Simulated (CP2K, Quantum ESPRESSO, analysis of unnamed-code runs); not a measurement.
# As_Si in SiO2 (P3_121): how far do the levels depend on the basis and the functional? (CP2K)

Question: at which Fermi levels does As_Si in SiO2 (P3_121) change its charge, and how much of the answer depends on the basis and the functional? The model is a cell of 72 host atoms with 1 Si taken out and 1 As put in.

Program: CP2K 2026.2. Level of theory: CP2K Gaussian and plane waves DFT, PBEsol, SR-DZVP basis, GTH potentials; charged supercells in a uniform background, point-charge correction with alignment at far sites; energies and band edges count from a defect-free reference that was run again at each level. Results are calculated unless marked as measured.

## 1. Starting point

The cell holds 72 atoms: 23 Si, 48 O and 1 As. Cell: a = 9.830 Å, b = 8.513 Å, c = 10.863 Å, α = 90.0°, β = 90.0°, γ = 90.0°. It derives from SiO2 (space group P3_121). Nearest the centre at fractional (0.481, 0.500, 0.665): As24 at 0.00 Å, O30 at 1.63 Å, O32 at 1.63 Å, O63 at 1.63 Å, O69 at 1.63 Å, Si57 at 3.04 Å, Si20 at 3.05 Å, Si55 at 3.05 Å.

Known beforehand: the electronic dielectric constant, (2.46, 2.46, 2.49), and the static one, (4.57, 4.57, 4.79), from a response run on this crystal (DFPT, PBEsol, Quantum ESPRESSO) at that run's own cell.

The cell's shortest repeat is 8.5 Å.

The lattice is that of the generated start and is not relaxed at this level, so the cell is under some stress. The defect cells started from host positions that belonged to a slightly different cell and were relaxed from there (far atoms can keep part of that offset, which is not corrected); the defect-free reference was therefore run again, with its atoms relaxed in this cell from the symmetric sites after random displacements of about 0.02 Å, and all energies, band edges, site potentials and the largest displacements by state count from it. The distances above are those of the first positions.

## 2. Band edges

Levels are counted from the valence top, which comes from the defect-free supercell, zone centre alone; the energy of the host comes from the defect-free supercell at the defects' own k-points, so that the host's part of the sampling error cancels.

The reference run again (same program, basis, grids and k-point as the defect cells; input and log not shown here) gives a total energy of -23541.482 eV, 0.899 eV below the mismatched cell, a highest filled level at 1.476 eV and a lowest empty one at 8.099 eV on its own zero.

The gap at this level is 6.62 eV. The plane-wave run of the sampling test gives 5.89 eV with the same functional, on its own k-points and positions; whether basis, potentials, k-points or positions make the difference was not traced.

Test of the sampling: at the zone centre alone the host's energy lies under 1 meV an atom above its value on a dense mesh of the primitive cell, both taken in plane waves, close enough for the relaxations.

## 3. Relaxing each charge state

Each state starts from the atoms near the defect displaced at random, so that no symmetry of the ideal site is imposed. An odd electron count needs spin polarisation, and the total moment is held fixed to keep the state apart from its neighbours in spin. Charge 0 is shown in full.

defect.inp reads:

```
&GLOBAL
  PROJECT defect
  RUN_TYPE GEO_OPT
  PRINT_LEVEL LOW
&END GLOBAL
&FORCE_EVAL
  METHOD QS
  &DFT
    BASIS_SET_FILE_NAME BASIS_MOLOPT
    POTENTIAL_FILE_NAME GTH_POTENTIALS
    UKS T
    MULTIPLICITY 2
    &MGRID
      CUTOFF 500
      REL_CUTOFF 45
      NGRIDS 5
    &END MGRID
    &QS
      METHOD GPW
      EPS_DEFAULT 1.0E-10
      EXTRAPOLATION USE_PREV_P
    &END QS
    &SCF
      SCF_GUESS ATOMIC
      EPS_SCF 1.0E-5
      MAX_SCF 150
      ADDED_MOS 16 16
      CHOLESKY OFF
      EPS_EIGVAL 1.0E-7
      &DIAGONALIZATION ON
        ALGORITHM STANDARD
      &END DIAGONALIZATION
      &MIXING ON
        METHOD BROYDEN_MIXING
        ALPHA 0.2
        BETA 1.5
        NBUFFER 8
      &END MIXING
      &SMEAR ON
        METHOD FERMI_DIRAC
        ELECTRONIC_TEMPERATURE [K] 116.045
        FIXED_MAGNETIC_MOMENT 1
      &END SMEAR
    &END SCF
    &XC
      &XC_FUNCTIONAL
        &GGA_X_PBE_SOL
        &END GGA_X_PBE_SOL
        &GGA_C_PBE_SOL
        &END GGA_C_PBE_SOL
      &END XC_FUNCTIONAL
    &END XC
    &PRINT
      &KPOINTS ON
      &END KPOINTS
      &MULLIKEN ON
        &EACH
          QS_SCF 0
          GEO_OPT 0
          CELL_OPT 0
          MD 0
        &END EACH
        ADD_LAST NUMERIC
      &END MULLIKEN
      &MO ON
        ENERGIES T
        OCCUPATION_NUMBERS T
        &EACH
          QS_SCF 0
          GEO_OPT 0
          CELL_OPT 0
          MD 0
        &END EACH
        ADD_LAST NUMERIC
      &END MO
      &E_DENSITY_CUBE ON
        STRIDE 2 2 2
        &EACH
          QS_SCF 0
          GEO_OPT 0
          CELL_OPT 0
          MD 0
        &END EACH
        ADD_LAST NUMERIC
      &END E_DENSITY_CUBE
      &V_HARTREE_CUBE ON
        STRIDE 2 2 2
        &EACH
          QS_SCF 0
          GEO_OPT 0
          CELL_OPT 0
          MD 0
        &END EACH
        ADD_LAST NUMERIC
      &END V_HARTREE_CUBE
    &END PRINT
  &END DFT
  &SUBSYS
    &CELL
      A 9.8299324000 0.0000000000 0.0000000000
      B 0.0000000000 8.5129712000 0.0000000000
      C 0.0000000000 0.0000000000 10.8626022000
      PERIODIC XYZ
    &END CELL
    &COORD
      Si  1.3490129861 2.3044293028 0.0259415667
      Si  3.7539189609 6.5210112443 0.0621830813
      Si  1.3455539861 6.2035273028 3.6282905667
      Si  3.7735729295 1.9577146195 3.5883980615
      Si  2.2813249861 0.0355733028 1.8295735667
      Si  4.7282849861 4.2581953028 1.8286345667
      O   0.4131399861 1.7474973028 4.2041015667
      O   2.8618488667 5.9806180731 4.2543962490
      O   0.8083639861 3.7261913028 0.6076215667
      O   3.2172789861 7.9431663028 0.6019725667
      O   1.3270969861 7.2944023028 2.4098355667
      O   3.7793329861 3.0691723028 2.4094835667
      O   1.3339099861 1.2324703028 1.2586085667
      O   3.7840059861 5.4582083028 1.2594855667
      O   0.8113239861 4.7775493028 3.0464335667
      O   3.2250419861 0.5612353028 3.0557425667
      O   0.4064669861 6.7440453028 4.8507695667
      O   2.8202513621 2.5586017665 4.8294606842
      Si  1.3559166519 2.3261464419 5.4702357749
      Si  3.7883149831 6.5655700056 5.4633308294
      Si  1.3651632804 6.2439568161 9.0491459990
      Si  3.8026292768 1.9982498482 8.9825870315
      Si  2.2786759861 0.0394003028 7.2301075667
      As  4.7143746585 4.2941891999 7.2587689710
      O   0.4134089861 1.7515703028 9.6057455667
      O   2.8360123914 5.9459341193 9.6466518450
      O   0.7373800523 3.7036403502 6.0356687032
      O   3.2156180754 7.8971291278 5.9921267245
      O   1.3265539861 7.2964283028 7.8104935667
      O   3.8291811118 3.0801717457 7.8054024588
      O   1.3323029861 1.2386633028 6.6611735667
      O   3.7987324277 5.4395523605 6.7020318070
      O   0.8526472129 4.7930121442 8.4220947696
      O   3.2140900168 0.5545057552 8.4066451761
      O   0.4089659861 6.7421393028 10.2522595667
      O   2.8629463618 2.4780216585 10.2361158566
      Si  6.2677777093 2.3418730952 0.0203103746
      Si  8.6614439861 6.5145433028 0.0311445667
      Si  6.2197549333 6.1609061613 3.6491017030
      Si  8.6663439861 1.9816093028 3.6256465667
      Si  7.1798829861 0.0351293028 1.8274695667
      Si  9.6103179861 4.2498833028 1.8287575667
      O   5.2840457579 1.7383701968 4.2532227822
      O   7.7269679861 5.9675403028 4.2089555667
      O   5.6921386518 3.7486720698 0.6385264180
      O   8.1212119861 7.9401023028 0.6057045667
      O   6.2265129861 7.2930893028 2.4065445667
      O   8.6419489861 3.0726023028 2.4073995667
      O   6.2370719861 1.2356653028 1.2591795667
      O   8.6386859861 5.4249963028 1.2510465667
      O   5.7038884727 4.7457973165 3.0660907859
      O   8.1248449861 0.5556323028 3.0536875667
      O   5.3153924701 6.7995233465 4.8457633915
      O   7.7399194932 2.5374517507 4.9039132169
      Si  6.2507955719 2.3507776745 5.4402853929
      Si  8.6584889861 6.5234203028 5.4293645667
      Si  6.2762508350 6.2214352656 9.0221108216
      Si  8.6654579861 1.9839343028 9.0269505667
      Si  7.1789829861 0.0356643028 7.2291405667
      Si  9.5954779861 4.2599863028 7.2316885667
      O   5.3116941922 1.7857645614 9.6350662978
      O   7.7841537388 5.9545798756 9.6134342704
      O   5.7097534114 3.6960722803 5.9936881665
      O   8.1191469861 7.9472923028 6.0042135667
      O   6.2461261567 7.2795491120 7.7643798969
      O   8.6514626569 3.0357951362 7.8325287678
      O   6.2196864107 1.1969024085 6.6347479027
      O   8.6375008052 5.4674421320 6.6159784433
      O   5.7023553070 4.8172326697 8.4723586387
      O   8.1251519861 0.5573923028 8.4542815667
      O   5.2548022960 6.7655987497 10.2360351504
      O   7.7412589861 2.5305013028 10.2569925667
    &END COORD
    &KIND Si
      BASIS_SET DZVP-MOLOPT-SR-GTH-q4
      POTENTIAL GTH-PBE-q4
    &END KIND
    &KIND O
      BASIS_SET DZVP-MOLOPT-SR-GTH-q6
      POTENTIAL GTH-PBE-q6
    &END KIND
    &KIND As
      BASIS_SET DZVP-MOLOPT-SR-GTH-q5
      POTENTIAL GTH-PBE-q5
    &END KIND
    &PRINT
      &ATOMIC_COORDINATES ON
      &END ATOMIC_COORDINATES
      &CELL ON
      &END CELL
    &END PRINT
  &END SUBSYS
  &PRINT
    &FORCES ON
    &END FORCES
  &END PRINT
&END FORCE_EVAL
&MOTION
  &GEO_OPT
    OPTIMIZER BFGS
    MAX_ITER 80
    MAX_FORCE [eV*angstrom^-1] 0.04
    RMS_FORCE [eV*angstrom^-1] 0.04
    MAX_DR 5.0E-2
    RMS_DR 3.0E-2
  &END GEO_OPT
  &PRINT
    &TRAJECTORY ON
    &END TRAJECTORY
    &CELL ON
    &END CELL
    &FORCES ON
    &END FORCES
    &RESTART OFF
    &END RESTART
    &RESTART_HISTORY OFF
    &END RESTART_HISTORY
  &END PRINT
&END MOTION
```

Run with:

```bash
$ OMP_NUM_THREADS=1 cp2k.psmp -i defect.inp -o defect.out
```

Numbers of over 12 decimals in the logs are rounded to 6 here.

Output:

```text
CP2K| version string:                                       CP2K version 2026.2
 CP2K| Input file name                                                defect.inp

[...]
GLOBAL| Basis set file name                                        BASIS_MOLOPT
 GLOBAL| Potential file name                                      GTH_POTENTIALS
[...]
GLOBAL| Project name                                                     defect
 GLOBAL| Run type                                                        GEO_OPT
[...]
GLOBAL| Total number of message passing processes                             1
 GLOBAL| Number of threads for this process                                    1
[...]
CELL| Volume [angstrom^3]:                                           909.003532
 CELL| Vector a [angstrom]:       9.830     0.000     0.000   |a| =     9.829932
 CELL| Vector b [angstrom]:       0.000     8.513     0.000   |b| =     8.512971
 CELL| Vector c [angstrom]:       0.000     0.000    10.863   |c| =    10.862602
 CELL| Angle (b,c), alpha [degree]:                                    90.000000
 CELL| Angle (a,c), beta  [degree]:                                    90.000000
 CELL| Angle (a,b), gamma [degree]:                                    90.000000
 CELL| Numerically orthorhombic:                                             YES
 CELL| Periodicity                                                           XYZ

[...]
TOTAL NUMBERS AND MAXIMUM NUMBERS

  Total number of            - Atomic kinds:                                   3
                             - Atoms:                                         72
                             - Shell sets:                                    72
                             - Shells:                                       360
                             - Primitive Cartesian functions:                336
                             - Cartesian basis functions:                   1008
                             - Spherical basis functions:                    936

  Maximum angular momentum of- Orbital basis functions:                        2
                             - Local part of the GTH pseudopotential:          2
                             - Non-local part of the GTH pseudopotential:      4

 MODULE QUICKSTEP: ATOMIC COORDINATES IN ANGSTROM

   Atom Kind Element         X             Y             Z       Z(eff)     Mass
[... as in the input ...]

 SCF PARAMETERS         Density guess:                                    ATOMIC
                        --------------------------------------------------------
                        max_scf:                                             150
                        max_scf_history:                                       0
                        max_diis:                                              4
                        --------------------------------------------------------
                        eps_scf:                                        1.00E-05
                        eps_scf_history:                                0.00E+00
                        eps_diis:                                       1.00E-01
                        eps_eigval:                                     1.00E-07
                        --------------------------------------------------------
                        level_shift [a.u.]:                             0.000000
                        added MOs                                        16   16
                        --------------------------------------------------------
                        Mixing method:                            BROYDEN_MIXING
                                                charge density mixing in g-space
                        --------------------------------------------------------
                        Smear method:                                FERMI_DIRAC
                        Electronic temperature [K]:                        116.0
                        Electronic temperature [a.u.]:                  3.67E-04
                        Accuracy threshold:                             1.00E-10
                        Fixed magnetic moment set to:                        1.0
                        --------------------------------------------------------
                        No outer SCF

 BFGS| Use rational function optimization for step estimation:                NO
 BFGS| Use model Hessian for initial guess:                                  YES
 BFGS| Restart Hessian:                                                       NO
 BFGS| Trust radius:                                                       0.472

[...]
***                     STARTING GEOMETRY OPTIMIZATION                      ***
 ***                                   BFGS                                  ***
[...]
Extrapolation method: initial_guess

 Spin 1

 Number of electrons:                                                        193
 Number of occupied orbitals:                                                193
 Number of molecular orbitals:                                               209

 Spin 2

 Number of electrons:                                                        192
 Number of occupied orbitals:                                                192
[...]
***                    GEOMETRY OPTIMIZATION COMPLETED                      ***
[...]
write_final_structure: Optimization converged, writing XYZ file gladly:
  defect-FINAL-1_27.xyz

 write_final_structure: Optimization converged, writing CIF file gladly:
  defect-FINAL-1_27.cif

 write_final_structure: Done!

                    Reevaluating energy at the minimum

 Extrapolation method: previous_p

 Spin 1

 Number of electrons:                                                        193
 Number of occupied orbitals:                                                193
 Number of molecular orbitals:                                               209

 Spin 2

 Number of electrons:                                                        192
 Number of occupied orbitals:                                                192
 Number of molecular orbitals:                                               208

 Number of orbital functions:                                                936
 Number of independent orbital functions:                                    936

 SCF WAVEFUNCTION OPTIMIZATION

  Step     Update method    Convergence         Total energy    Change
  ------------------------------------------------------------------------------
     1 Broy./Diag. 0.20E+00     0.00002096      -867.2487128047 -8.67E+02
     2 Broy./Diag. 0.20E+00     0.00000386      -867.2483941731  3.19E-04

  *** SCF run converged in     2 steps ***

  Electronic density on regular grids:       -384.9999999984        0.0000000016
  Core density on regular grids:              384.9999999755       -0.0000000245
  Total charge density on r-space grids:       -0.0000000228
  Total charge density g-space grids:          -0.0000000228

  Overlap energy of the core charge distribution:               6.66077e-07
  Self energy of the core charge distribution:              -2242.754015
  Core Hamiltonian energy:                                    630.548928
  Hartree energy:                                             944.003541
  Exchange-correlation energy:                               -199.046849
  Electronic entropic energy:                                  -0.000000
  Fermi energy:                                                 0.216095

  Total energy:                                              -867.248394
  Total energy (extrapolated to T->0):                       -867.248394

 MO| ALPHA EIGENVALUES AND OCCUPATION NUMBERS
 MO|
 MO|  Index      Eigenvalue [a.u.]        Eigenvalue [eV]             Occupation
 [... lower levels ...]
 MO|    184               0.046304               1.260005               1.000000
 MO|    185               0.046698               1.270716               1.000000
 MO|    186               0.047538               1.293587               1.000000
 MO|    187               0.048028               1.306901               1.000000
 MO|    188               0.050594               1.376728               1.000000
 MO|    189               0.053139               1.445979               1.000000
 MO|    190               0.054788               1.490858               1.000000
 MO|    191               0.055806               1.518569               1.000000
 MO|    192               0.056564               1.539174               1.000000
 MO|    193               0.138930               3.780480               1.000000
[...]
MO| Sum:                                                             193.000000
 MO| E(Fermi):            0.273618 a.u.          7.445511 eV
 MO| Band gap:            0.146405 a.u.          3.983879 eV

 MO| BETA EIGENVALUES AND OCCUPATION NUMBERS
 MO|
 MO|  Index      Eigenvalue [a.u.]        Eigenvalue [eV]             Occupation
 [... lower levels ...]
[...]
MO|    204               0.369440              10.052962               0.000000
 MO|    205               0.372060              10.124276               0.000000
 MO|    206               0.381081              10.369747               0.000000
 MO|    207               0.383674              10.440307               0.000000
 MO|    208               0.385653              10.494139               0.000000
 MO| Sum:                                                             192.000000
 MO| E(Fermi):            0.158572 a.u.          4.314966 eV
 MO| Band gap:            0.111966 a.u.          3.046760 eV

  Integrated spin density:                                          1.0000000000
  Integrated absolute spin density:                                 1.0707918952

 The sum of alpha and beta density is written in Cube    file format to the file:

 defect-ELECTRON_DENSITY-1_27.cube

 The spin density is written in Cube    file format to the file:

 defect-SPIN_DENSITY-1_27.cube

 !-----------------------------------------------------------------------------!
                     Mulliken Population Analysis

 #  Atom  Element  Kind  Atomic population (alpha,beta) Net charge  Spin moment
       1     Si       1         1.560586     1.559932     0.879483     0.000654
       2     Si       1         1.557312     1.556891     0.885797     0.000421
       3     Si       1         1.558572     1.558372     0.883056     0.000200
       4     Si       1         1.558128     1.557595     0.884277     0.000533
       5     Si       1         1.559152     1.558827     0.882021     0.000324
       6     Si       1         1.561262     1.560819     0.877919     0.000443
       7     O        2         3.224776     3.224358    -0.449135     0.000418
       8     O        2         3.221024     3.220442    -0.441466     0.000582
       9     O        2         3.219686     3.219654    -0.439340     0.000033
      10     O        2         3.220341     3.220220    -0.440561     0.000121
[...]
68     O        2         3.220592     3.220615    -0.441207    -0.000024
      69     O        2         3.221903     3.151544    -0.373447     0.070359
      70     O        2         3.218466     3.218459    -0.436924     0.000007
      71     O        2         3.225970     3.220698    -0.446668     0.005272
      72     O        2         3.220265     3.220237    -0.440502     0.000028
 # Total charge and spin      193.000000   192.000000    -0.000000     1.000000

 !-----------------------------------------------------------------------------!

 ENERGY| Total FORCE_EVAL ( QS ) energy [hartree]           -867.248394
```

Run time: 1.8 h. Hardware: 1 thread of Arm Neoverse V1, shared host; peak memory 2.8 GiB.

The trajectory file begins after the first move, so step 0 below is not the start; the moves count from the displaced start. The last entry is the final structure solved once more.

(Continued in part 2 of 3.)

[Logs are printed without paths, hosts, clocks, repeated set-up lines and the standing remarks that a program may print on its own settings, such as how far it seeks lower states.]

[Hosts, paths, dates, database ids (printed as entryN), source tags and the programs' standing remarks are cut or masked in the printed files.]

[For some hosts the program warned that the k-mesh of the response run may be too coarse for force constants and the static dielectric constant; such warnings are not shown here.]

[Charge tables in the logs are Mulliken or Hirshfeld populations, whose sizes and signs can differ; where basis functions stand at a vacancy, SIESTA counts their charge against the missing atom's valence.]

[In relaxation paths of CP2K, step 0 can be the structure after the first move, since the trajectory file begins there, and the last row can be the final structure solved once more.]

[This study's Quantum ESPRESSO runs used version 7.5.]
